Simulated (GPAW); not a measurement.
# Angle-resolved view of monolayer T-SnS2, strain -1 %, part 2 of 2

Wanted: the bands by layer, the work function or ionisation potential, and valence spectra of monolayer T-SnS2, strain -1 %. Spin–orbit coupling is left out of the bands unless a step names it.

GPAW 26.7.0; DFT, PBEsol, PAW datasets of GPAW, plane waves, scalar-relativistic.

So far, gap on the k-mesh (eV): step 2 (relaxation) 1.52.

## 3. Layer-resolved bands, DOS and potential

The main run: bands along the zone's path, the DOS and the planar potential.

run.py reads:

```python
import json
import numpy as np
from ase import Atoms
from ase.parallel import paropen
from gpaw import GPAW, PW, FermiDirac, Mixer, MixerDif, setup_paths

setup_paths.insert(0, '.')
atoms = Atoms(['S', 'Sn', 'S'],
              cell=[[3.60261, 0.0, 0.0], [-1.801305, 3.119952, 0.0], [0.0, 0.0, 17.934]],
              scaled_positions=[[0.333333, 0.666667, 0.582896], [0.0, -0.0, 0.5], [0.666667, 0.333333, 0.417104]],
              pbc=(True, True, True))
params = dict(mode=PW(420),
              xc='PBEsol',
              kpts={'size': (12, 12, 1), 'gamma': True},
              occupations=FermiDirac(0.02),
              nbands=-8,
              maxiter=200,
              txt='gs.txt',
              mixer=Mixer(0.05, 8, 80))
atoms.calc = calc = GPAW(**params)
atoms.get_potential_energy()
ef = calc.get_fermi_level()
nk, ns = len(calc.get_ibz_k_points()), calc.get_number_of_spins()
out = dict(free=atoms.get_potential_energy(force_consistent=True), ef=ef, nel=calc.get_number_of_electrons(), cell=atoms.cell[:], frac=atoms.get_scaled_positions(wrap=False),
           eig=[[calc.get_eigenvalues(k, s) for k in range(nk)] for s in range(ns)], forces=atoms.get_forces(apply_constraint=False))
out['v'] = calc.get_electrostatic_potential().mean(axis=(0, 1))
out['site_potential'] = calc.get_atomic_electrostatic_potentials()
dos = calc.dos(shift_fermi_level=False)
e = ef + np.arange(-30, 12, 0.05)
out['e'], out['dos'] = e - ef, dos.raw_dos(e, width=0.12)
kpts = [[0.333333, 0.333333, 0.0], [0.316667, 0.316667, 0.0], [0.3, 0.3, 0.0], [0.283333, 0.283333, 0.0], ..., [0.35, 0.3, 0.0]]  # list cut here
bands = calc.fixed_density(kpts=kpts, symmetry='off', txt='bands.txt', convergence={'bands': -2})
out['band_e'] = [[bands.get_eigenvalues(k, s) for k in range(len(kpts))] for s in range(ns)]
bands.write('bands.gpw', mode='all')
with paropen('out.json', 'w') as f:
    json.dump(out, f, default=lambda a: a.tolist())
```

The run is started by

```sh
$ gpaw-setup -f PBEsol S > setup.log
$ gpaw-setup -f PBEsol Sn > setup.log
$ OMP_NUM_THREADS=1 mpirun -n 2 gpaw python run.py > run.log
```

Numbers of over 12 decimals in the logs are rounded to 6 here.

What it wrote:

```text
__  _  _
 | _ |_)|_||  |
 |__||  | ||/\| - 26.7.0

units:  Angstrom and eV
cores:  2
OpenMP: True

Versions:

Paths:
        _gpaw.cpython-312-x86_64-linux-gnu.so

Git-hashes:

OMP_NUM_THREADS: 1

Environment variables:
  GPAW_CPUPY:          False
  GPAW_DEBUG:          False
  GPAW_MPI_BACKEND:    cgpaw
  GPAW_MPI_OPTIONS:    None
  GPAW_NO_C_EXTENSION: False
  GPAW_NO_GPU_MPI:     False
  GPAW_TRACE:          False
  GPAW_USE_GPUS:       False

Input parameters:
  mode=PW(ecut=420.0),
  kpts=MonkhorstPack(size=(12, 12, 1), gamma=True),
  maxiter=200,
  mixer=Pulay(name='pulay', nmaxold=8, beta=0.05, weight=80, sigma=0.015, g_ss=None),
  nbands=-8,
  occupations=Occupations(name='fermi-dirac', width=0.02, fixmagmom=False),
  xc=XC(name='PBEsol')

Diagonalizing LCAO Hamiltonian
Converting LCAO to pw mode

         S

       Sn
            S

Atoms  # Å, Bohr magnetons
|   | symbol |         x |        y |         z |    initial magnetic moments |
|---|--------|-----------|----------|-----------|-----------------------------|
| 0 |      S | -0.000002 | 2.079969 | 10.453657 | ( 0.0000,  0.0000,  0.0000) |
| 1 |     Sn |  0.000000 | 0.000000 |  8.967000 | ( 0.0000,  0.0000,  0.0000) |
| 2 |      S |  1.801307 | 1.039983 |  7.480343 | ( 0.0000,  0.0000,  0.0000) |

Unit cell  # Å
| periodic |         x |        y |         z |   lengths |     angles |
|----------|-----------|----------|-----------|-----------|------------|
|      yes |  3.602610 | 0.000000 |  0.000000 |  3.602610 |  90.000000 |
|      yes | -1.801305 | 3.119952 |  0.000000 |  3.602610 |  90.000000 |
|      yes |  0.000000 | 0.000000 | 17.934000 | 17.934000 | 119.999998 |

Number of symmetries: 2
Symmetry operations  # r_c * U_cc + t_c -> r_c
|   | kind |            matrix            |
|---|------|------------------------------|
| 0 |  E   |  1, 0, 0,  0, 1, 0,  0, 0, 1 |
| 1 |  i   | -1, 0, 0,  0,-1, 0,  0, 0,-1 |

BZ-sampling:
  Number of BZ points: 144
  Number of IBZ points: 74

  Monkhorst-Pack size: [12, 12, 1]
  Monkhorst-Pack shift: [0.041667, 0.041667, 0.0]

K-points  # in reciprocal-cell coordinates
|     |                                coordinates |     weight |
|-----|--------------------------------------------|------------|
|   0 | ( -0.00000000,  -0.00000000,   0.00000000) | 0.00694444 |
|   1 | ( -0.00000000,   0.08333333,   0.00000000) | 0.01388889 |
|   2 | ( -0.00000000,   0.16666667,   0.00000000) | 0.01388889 |
|   3 | ( -0.00000000,   0.25000000,   0.00000000) | 0.01388889 |
|   4 | ( -0.00000000,   0.33333333,   0.00000000) | 0.01388889 |
|   5 | ( -0.00000000,   0.41666667,   0.00000000) | 0.01388889 |
|   6 | ( -0.00000000,   0.50000000,   0.00000000) | 0.00694444 |
|   7 | (  0.08333333,  -0.41666667,   0.00000000) | 0.01388889 |
|   8 | (  0.08333333,  -0.33333333,   0.00000000) | 0.01388889 |
|   9 | (  0.08333333,  -0.25000000,   0.00000000) | 0.01388889 |
| ... |                                            |            |
|  73 | (  0.50000000,   0.50000000,   0.00000000) | 0.00694444 |

Plane wave coefficients: 3984
Cutoff: 420.0 eV

Spin-components: 1 (collinear spins)
Bands:           21
Projectors:      16
Spin-degeneracy: 2
Datatype:        complex128

  Storage: CPU
  Wave functions: 96_646_368 bytes (48_323_184 per core)
  Projectors: 105_850_784 bytes (52_925_392 per core)

Parallelization:
  kpt:    2
  domain: 1
  band:   1

Density:
  Valence electrons: 26.0
  Components: 1
  Grid points: [18 18 90]
  Charge: 0.0  # |e|

Potential:
  Grid points: [18 18 90]

species:
  S:
    name:    Sulfur
    Z:       16.0
    valence: 6
    core:    10
    charge:  0.0  # [|e|]
    compensation charges:
      type: gauss
      rc: 0.24  # [Å]
      lmax: 2
    cutoffs:
      filter: 1.77  # [Å]
      core: 1.66  # [Å]
    projectors
    | kind |    occ | energy [eV] | rcut [Å] |
    |------|--------|-------------|----------|
    |   3s |  2.000 |     -17.192 |    0.974 |
    |   3p |  4.000 |      -6.978 |    0.979 |
    |    s |        |      10.020 |    0.974 |
    |    p |        |      20.234 |    0.979 |
    |    d |        |       0.000 |    0.900 |

    Using partial waves for S as LCAO basis

  Sn:
    name:    Tin
    Z:       50.0
    valence: 14
    core:    36
    charge:  0.0  # [|e|]
    compensation charges:
      type: gauss
      rc: 0.38  # [Å]
      lmax: 2
    cutoffs:
      filter: 2.23  # [Å]
      core: 2.35  # [Å]
    projectors
    | kind |    occ | energy [eV] | rcut [Å] |
    |------|--------|-------------|----------|
    |   5s |  2.000 |     -10.584 |    1.201 |
    |   5p |  2.000 |      -3.711 |    1.270 |
    |   4d | 10.000 |     -25.798 |    1.185 |
    |    s |        |      16.628 |    1.201 |
    |    p |        |      23.501 |    1.270 |
    |    d |        |       1.413 |    1.185 |

    Using partial waves for Sn as LCAO basis

Reference energy: -189616.302005  # eV

eigensolver:
  PPCG
  Converge bands: occupied
  niter=2

density mixing:
  Pulay-Mixer
  Linear mixing parameters: 0.05
  Old densities: 8
  Fourier metric: weight=80, sigma=0.015

occupation numbers:
  Fermi-Dirac:
    width: 0.0200  # eV

poisson solver:
  ecut: 3360.0  # eV

xc functional:
  name: PBEsol with 2 nearest neighbor stencil

Initialization done in: 3.446 s

convergence criteria:
- Maximum [total energy] change in last 3 cyles: 0.0005 eV / valence electron
- Maximum integral of absolute [dens]ity change: 0.0001 electrons / valence electron
- Maximum integral of absolute [eigenst]ate change: 4e-08 eV^2 / valence electron
maximum number of iterations: 200

SCF iterations
|iter     |     time |      energy | eigst |  dens |
|---------|----------|-------------|-------|-------|
|iter:   1|          |  -14.757397 | +0.17 |       |
|iter:   2|          |  -14.686278 | -1.50 | -1.16 |
|iter:   3|          |  -14.385038 | -1.89 | -1.20 |
|iter:   4|          |  -14.354859 | -2.45 | -1.45 |
|iter:   5|          |  -14.337884 | -2.57 | -1.59 |
|iter:   6|          |  -14.347208 | -2.74 | -1.93 |
|iter:   7|          |  -14.333916 | -3.08 | -2.05 |
|iter:   8|          |  -14.333974 | -4.59 | -3.01 |
|iter:   9|          |  -14.333982c| -5.20 | -3.06 |
|iter:  10|          |  -14.333959c| -5.59 | -3.30 |
|iter:  11|          |  -14.333963c| -6.47 | -3.79 |
|iter:  12|          |  -14.333963c| -7.42c| -4.25c|

Converged in 12 steps
SCF loop duration: 55.660 s (4.638 s/step)
Energy contributions relative to reference atoms: (reference = -189616.302005)

Energy contributions:
  Kinetic:          22.134820
  Coulomb:         -20.214364
  Zero:              0.052589
  External:          0.000000
  Xc:              -16.307008
  Entropy:          -0.000000
  Spinorbit:         0.000000
  ----------------------------
  Free energy:     -14.333963
  Extrapolated:    -14.333963

dipole moment: (-5.999709, -10.391801, 0.000014)  # |e|*Ang

Fermi level: -1.980
Eigenvalues  # (at kpt = [-0.000, -0.000, 0.000])
| band index |      eig [eV] | occ [0-2] |
|------------|---------------|-----------|
|          0 |       -23.667 |     2.000 |
|        ... |               |           |
|          5 |       -16.658 |     2.000 |
|          6 |       -14.813 |     2.000 |
|          7 |        -8.031 |     2.000 |
|          8 |        -3.986 |     2.000 |
|          9 |        -3.386 |     2.000 |
|         10 |        -3.386 |     2.000 |
|         11 |        -2.976 |     2.000 |
|         12 |        -2.976 |     2.000 |
|         13 |        -0.316 |     0.000 |
|         14 |         0.914 |     0.000 |
|         15 |         2.567 |     0.000 |
|         16 |         2.567 |     0.000 |
|         17 |         3.371 |     0.000 |
|         18 |         3.528 |     0.000 |
|         19 |         4.417 |     0.000 |
|         20 |         5.686 |     0.000 |

Gap: 1.520 eV
Transition (v -> c):
  (s=0, k=22, n=12, [0.17, -0.17, 0.00]) -> (s=0, k=67, n=13, [0.50, -0.00, 0.00])
Direct/indirect transitions are different
Direct gap: 1.820 eV
Transition at: (s=0, k=73, n=12, [0.50, 0.50, 0.00])

Forces  # eV/Ang
|        x |        y |        z |
|----------|----------|----------|
|  0.00001 | -0.00003 |  0.01965 |  # S    0
|  0.00000 |  0.00000 |  0.00000 |  # Sn   1
| -0.00001 |  0.00003 | -0.01965 |  # S    2

Force computation time: 0.304  # s

timing:  # [seconds]
  Total:  101.041  # ━━━━━━━━━━━━━━━━━━━━━━━━━━━━━━━━━━━━━━━━━━━━━━━━━━━━━━━━
  Init:     2.855  # ━╸
  SCF:     55.660  # ━━━━━━━━━━━━━━━━━━━━━━━━━━━━━━━
  Forces:   0.304  #

Max RSS: 351.980  # MiB
```

Elapsed: 1.7 min, on 2 MPI ranks of Intel Xeon at 2.80GHz (Skylake/Cascade Lake), shared host.

This step gave:

```
Fermi energy                                                        : -1.980 eV
gap on the k-mesh                                                   : 1.520 eV
ionisation potential, upper face                                    : 6.671 eV
upper vacuum level less the lowest empty level (Kohn–Sham affinity) : 5.152 eV
ionisation potential, lower face                                    : 6.671 eV
```

A(k,E), total over k along the path and E. Zero: valence-band maximum.

Values in eV⁻¹, 12 rows by 16 columns, each cell a mean:
```
1.32 0.96 1.05 1.69 1.81 1.70 1.79 1.79 1.47 0.69 0.76 0.87 0.84 0.87 1.44 1.46
0.04 0.05 0.06 0.07 0.32 0.97 0.48 0.81 0.89 0.76 0.75 0.84 0.87 0.38 0.05 0.04
0.11 0.16 0.40 0.77 0.86 0.77 0.65 0.61 0.83 0.29 0.05 0.04 0.04 0.04 0.06 0.10
0.77 0.76 0.51 0.16 0.08 0.23 0.79 0.49 0.12 0.65 0.83 0.30 0.10 0.57 0.87 0.78
0.03 0.03 0.03 0.04 0.04 0.06 0.08 0.07 0.05 0.05 0.10 0.62 0.82 0.35 0.04 0.03
0.10 0.22 0.41 0.30 0.57 1.45 1.90 1.53 0.95 0.88 0.86 0.81 0.69 0.26 0.12 0.10
1.68 1.52 1.37 2.04 2.20 2.54 2.45 2.81 2.58 1.31 0.98 1.06 1.14 1.59 1.68 1.66
0.09 0.38 0.93 0.51 1.42 0.52 0.10 0.19 0.89 1.46 1.70 1.64 1.65 1.03 0.29 0.09
1.03 1.27 1.03 1.60 0.36 0.04 0.03 0.03 0.18 0.83 0.25 0.16 0.18 0.77 1.42 1.04
1.62 1.13 0.80 0.12 0.05 0.05 0.05 0.05 0.05 0.09 0.75 0.85 0.62 0.77 1.00 1.61
0.04 0.05 0.07 0.61 0.85 0.84 0.82 0.83 0.86 0.80 0.20 0.11 0.29 0.18 0.07 0.04
0.05 0.49 0.83 0.30 0.04 0.03 0.03 0.03 0.03 0.09 0.71 0.78 0.29 0.21 0.14 0.04
```
Columns: k along the path (Å⁻¹) from 0 to 2.75; rows upwards: E (eV) from -6.77 to 6.02.

A(k,E), top over k along the path and E. Zero: valence-band maximum.

Values in eV⁻¹, 12 rows by 16 columns, each cell a mean:
```
0.34 0.26 0.28 0.44 0.45 0.36 0.34 0.35 0.34 0.19 0.22 0.26 0.25 0.24 0.37 0.38
0.01 0.01 0.02 0.02 0.08 0.23 0.11 0.19 0.21 0.19 0.20 0.22 0.23 0.10 0.01 0.01
0.03 0.05 0.11 0.20 0.21 0.18 0.15 0.14 0.20 0.07 0.01 0.01 0.01 0.01 0.02 0.03
0.24 0.23 0.15 0.04 0.02 0.05 0.17 0.11 0.03 0.16 0.21 0.08 0.03 0.16 0.26 0.24
0.01 0.01 0.01 0.01 0.01 0.02 0.03 0.02 0.02 0.02 0.03 0.16 0.22 0.10 0.01 0.01
0.03 0.07 0.14 0.10 0.20 0.52 0.68 0.55 0.35 0.34 0.33 0.31 0.26 0.09 0.04 0.03
0.58 0.53 0.49 0.71 0.75 0.80 0.79 0.90 0.82 0.41 0.31 0.35 0.39 0.56 0.59 0.58
0.03 0.13 0.30 0.16 0.40 0.15 0.03 0.06 0.26 0.46 0.52 0.48 0.48 0.31 0.09 0.03
0.33 0.38 0.28 0.44 0.10 0.01 0.01 0.01 0.05 0.23 0.07 0.05 0.05 0.20 0.41 0.33
0.45 0.32 0.22 0.03 0.01 0.02 0.02 0.02 0.01 0.03 0.21 0.25 0.18 0.22 0.29 0.45
0.01 0.01 0.02 0.15 0.24 0.25 0.25 0.25 0.25 0.21 0.05 0.03 0.08 0.05 0.02 0.01
0.01 0.09 0.17 0.07 0.01 0.01 0.01 0.01 0.01 0.02 0.16 0.16 0.06 0.04 0.02 0.01
```
Columns: k along the path (Å⁻¹) from 0 to 2.75; rows upwards: E (eV) from -6.77 to 6.02.

A(k,E), middle over k along the path and E. Zero: valence-band maximum.

Ten even steps from '0' (0.00 eV⁻¹) to '9' (0.97 eV⁻¹), each cell a mean:
```
976446862566767863123333216999
000122248667786411221000131000
000000000330002442122233200000
000000000013332000000000000000
000000013200000110000000000000
334444431243334344200000000133
110000000000100000342000024311
000000000000000000003444420000
000000000000000000000000000000
000000000000000000000000000000
000010000123331110000000000000
432111233235454422222222333334
011111221352224453000000000000
000012003400000202543111000000
001210153000000030023567653100
022145620000000003100000024220
854433100000000000220000001458
133320000000000000013300012331
000000000111111100000022220000
000000354433333444300000000000
000025300000000000252000000000
002640000000000000003531111000
```
Columns: k along the path (Å⁻¹) from 0 to 2.75; rows upwards: E (eV) from -6.77 to 6.02.

Peaks of A(k,E) at the labelled points: for each region the eleven nearest the zero at most, each over 6 % of that point's highest, and the highest may be left out; weight and spread sum the levels within three half widths or 0.3 eV, so near peaks share levels. Peaks of the spectral function, the first 40 of 56 rows:

```tsv
point	weight on	E (eV)	A (1/eV)	weight near the peak	rms spread of levels (eV)
K	total	-3.79	8.122	2	0
K	total	-3.39	4.274	1	0
K	total	-0.81	7.887	2	0
K	total	2.65	3.978	1	0
K	total	5.97	7.961	2	0
K	top	-3.79	2.238	0.549	0
K	top	-3.39	1.415	0.336	0
K	top	-0.81	2.728	0.692	0
K	top	2.65	1.253	0.315	0
K	top	5.97	2.073	0.521	0
K	middle	-3.79	2.3	0.574	0
K	middle	-3.39	0.491	0.102	0
K	middle	-0.81	1.171	0.297	0
K	middle	2.65	1.208	0.304	0
K	middle	5.97	2.921	0.734	0
Γ	total	-5.13	3.941	1	0
Γ	total	-1.07	4.152	1	0
Γ	total	-0.47	8.279	2	0
Γ	total	-0.07	8.274	2	0
Γ	total	2.59	4.01	1	0
Γ	total	3.83	4.009	1	0
Γ	total	5.47	7.99	2	0
Γ	top	-5.13	1.188	0.301	0
Γ	top	-1.07	1.319	0.317	0
Γ	top	-0.47	2.712	0.653	0
Γ	top	-0.07	2.975	0.722	0
Γ	top	2.59	0.863	0.215	0
Γ	top	3.83	0.929	0.232	0
Γ	top	5.47	1.408	0.35	0
Γ	middle	-5.13	1.328	0.337	0
Γ	middle	-1.07	0.699	0.17	0
Γ	middle	-0.47	1.216	0.297	0
Γ	middle	-0.07	0.804	0.19	0
Γ	middle	2.59	1.215	0.304	0
Γ	middle	3.83	1.018	0.253	0
Γ	middle	5.47	3.702	0.935	0
M	total	-4.63	3.994	1	0
M	total	-2.29	6.501	2	0.038
M	total	-0.65	4.207	1	0
M	total	-0.31	4.186	1	0
```

From the valence-band maximum. Table of planar mean, electrostatic potential by z:

```tsv
z (Å)	planar mean, electrostatic potential (eV)
0.0	6.67
0.5	6.67
1.0	6.67
1.5	6.67
2.0	6.67
2.5	6.67
3.0	6.67
3.5	6.67
4.0	6.67
4.5	6.67
5.0	6.65
5.5	6.59
6.0	6.28
6.5	4.77
7.0	-1.79
7.5	-13.0
8.0	-5.05
8.5	-8.69
9.0	-16.1
9.5	-7.41
10.0	-5.82
10.5	-12.6
11.0	-0.385
11.5	5.12
12.0	6.35
12.5	6.61
13.0	6.66
13.5	6.67
14.0	6.67
14.5	6.67
15.0	6.67
15.5	6.67
16.0	6.67
16.5	6.67
17.0	6.67
17.5	6.67
```

The DOS has structure finer than the step of the table below, so its rows give means over 1 eV, whole bins alone (the curve runs from -22.2 to 6.93 eV). Peaks (eV: height): -20.7: 36.6, -11.1: 5.20, -0.7: 5.45, 6.0: 6.44.

The DOS by E, zero at the valence-band maximum; means over each step:

```tsv
E (eV)	DOS (states/eV/cell)
-21	9.63
-20	0.373
-19	0
-18	0
-17	0
-16	0
-15	0
-14	0.157
-13	0.672
-12	1.38
-11	1.79
-10	0
-9	0
-8	0
-7	0.846
-6	0.685
-5	0.634
-4	1.40
-3	1.59
-2	2.02
-1	3.12
0	1.70
1	0.0238
2	0.786
3	1.19
4	0.103
5	1.43
6	3.79
```

Electrostatic potential energy averaged over the atom's compensation charge by atom:

```tsv
atom	electrostatic potential energy averaged over the atom's compensation charge (eV)
S1	-189
Sn2	-106
S3	-189
```

States with weight above 0.08 nearest the zero at K of the zone, within the window kept, -7.1 to 6.1 eV (levels that the program groups as degenerate share a row):

```tsv
E (eV)	weight, total	weight, top	weight, middle
-3.79	2.00	0.55	0.57
-3.39	1.00	0.34	0.10
-0.80	2.00	0.69	0.30
2.65	1.00	0.32	0.30
5.97	2.00	0.52	0.73
```

States with weight above 0.08 nearest the zero at Γ of the zone, within the window kept, -7.1 to 6.1 eV (levels that the program groups as degenerate share a row):

```tsv
E (eV)	weight, total	weight, top	weight, middle
-5.12	1.00	0.30	0.34
-1.07	1.00	0.32	0.17
-0.47	2.00	0.65	0.30
-0.06	2.00	0.72	0.19
2.60	1.00	0.21	0.30
3.83	1.00	0.23	0.25
5.48	2.00	0.35	0.94
```

States with weight above 0.08 nearest the zero at M of the zone, within the window kept, -7.1 to 6.1 eV (levels that the program groups as degenerate share a row):

```tsv
E (eV)	weight, total	weight, top	weight, middle
-6.89	1.00	0.20	0.41
-4.62	1.00	0.29	0.22
-2.32	1.00	0.26	0.27
-2.24	1.00	0.32	0.24
-0.65	1.00	0.32	0.18
-0.30	1.00	0.39	0.05
1.52	1.00	0.26	0.34
4.66	1.00	0.27	0.20
6.05	1.00	0.30	0.25
```

The largest force component on a free atom is 0.020 eV/Å, so the atoms are at rest for these settings too.

## 4. Outcome

- ionisation potential: 6.67 eV
- electron affinity (Kohn–Sham): 5.15 eV

**Reading.** The valence top of monolayer T-SnS2, strain -1 % lies 6.67 eV below the vacuum and the lowest empty level 5.15 eV. The gap on the path is indirect, from a point between Γ and M to M. The strain counts from the parent's lattice, not from this functional's own. Spin–orbit coupling is left out, which matters for the heavy atoms here. The affinity uses the Kohn–Sham gap, which is too small, so the true affinity is lower and the true ionisation potential usually higher.

[Logs are printed without paths, hosts, clocks, repeated set-up lines and the standing remarks that a program may print on its own settings, such as how far it seeks lower states.]

[Hosts, paths, dates, database ids (printed as entryN), source tags and the programs' standing remarks are cut or masked in the printed files.]

[Maps of the electrostatic potential energy from the unnamed code leave out the sawtooth potential of an applied field or a dipole correction, so their vacuum need not be flat; work functions include it.]
